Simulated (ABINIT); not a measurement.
TePb (Fm-3m): phonons by linear response. It takes space group Fm-3m (No. 225, cubic). The conventional cell has a = 6.382 Å, b = 6.382 Å, c = 6.382 Å, α = 90.00°, β = 90.00°, γ = 90.00°. Te has 6 Pb at 3.19 Å nearest. Nearest to Pb lie 6 Te at 3.19 Å. Farther neighbours and most contacts between anions are not listed. The calculation used DFT LDA, scalar-relativistic, plane waves, PseudoDojo norm-conserving pseudopotentials in ABINIT 10.8.3, with cutoff 34 Ha, 6×6×6 k-mesh, nonlocal form spherical harmonics, fixed occupations, tolvrs 1.00e-10, 2×2×2 q-mesh in one of its runs. The space group after relaxation is Fm-3m and the volume per atom is 32.5 Å³. The highest optical zone-centre mode (no LO-TO term) is 36.2 cm⁻¹ and the highest mode moved by the LO-TO term is 98.7 cm⁻¹. The mean high-frequency dielectric constant is 36.3, the largest Born charge in size (third of the trace) is 5.67 e and the mean static dielectric constant is 270.0. The q mesh is 2×2×2 and the lowest mode on the q mesh (acoustic ones at the zone centre apart) is 23.9 cm⁻¹. The zero-point energy per atom is 13.2 meV. The heat capacity at 300 K is 24.7 J/(mol atoms K). The vibrational entropy at 300 K is 53.3 J/(mol atoms K) and the imaginary modes on the q mesh are none. TePb (Fm-3m) is dynamically stable on the 2×2×2 mesh; its spectrum reaches 109 cm⁻¹. At the LDA level the optical modes of TePb (Fm-3m) at the zone centre (no LO-TO term) lie at 36 cm⁻¹. The program's warnings: ASR/=0 not allowed with q/=0 => ASR reset to 0 locally 
. The base run prints -0.31 GPa, mostly the error of a finite basis; the relaxation, with a smoothed and higher cutoff, had brought the cell to rest. These are harmonic frequencies at zero temperature: anharmonic shifts and linewidths and thermal expansion are left out. Spin-orbit coupling is left out, which can matter for the heavy elements here.

```xyz
2
Lattice="0.0000 3.1910 3.1910 3.1910 0.0000 3.1910 3.1910 3.1910 0.0000" Properties=species:S:1:pos:R:3 pbc="T T T"
Te    3.1910    3.1910    3.1910
Pb    0.0000    0.0000    0.0000
```

Wall times in the study that this comes from, which may hold more runs than are used here (ABINIT, LDA, TePb, 2 atoms, k-mesh 6×6×6), on shared hosts:

| run | cutoff | q-mesh | hardware | runs | wall time |
| --- | --- | --- | --- | --- | --- |
| single point | 34 Ha | – | 4 MPI ranks of Arm Neoverse V2 | 2 | 12 to 21 s each |
| relax cell and atoms | 42 Ha | – | 4 MPI ranks of Arm Neoverse V2 | 1 | 93 s |
| non-self-consistent bands | 34 Ha | – | 4 MPI ranks of Arm Neoverse V2 | 1 | 6.3 s |
| zone-centre linear response | 34 Ha | – | 4 MPI ranks of Arm Neoverse V2 | 1 | 7.5 min |
| zone-centre analysis | 34 Ha | – | 1 thread of Arm Neoverse V2 | 2 | 0.51 to 0.52 s each |
| phonons by linear response | 34 Ha | 2×2×2 | 4 MPI ranks of Arm Neoverse V2 | 1 | 9.7 min |
| phonon dispersion | 34 Ha | 2×2×2 | 1 thread of Arm Neoverse V2 | 1 | 1.2 s |
| phonon density of states | 34 Ha | 2×2×2 | 1 thread of Arm Neoverse V2 | 1 | 5.1 s |

Each time is that of one step. Some steps read the files of earlier runs, which need not all be listed here.

[Host names and launcher messages were left out of these logs when they were recorded.]

[Logs are printed without paths, hosts, clocks, repeated set-up lines and the standing remarks that a program may print on its own settings, such as how far it seeks lower states.]

[Hosts, paths, dates, database ids (printed as entryN), source tags and the programs' standing remarks are cut or masked in the printed files.]
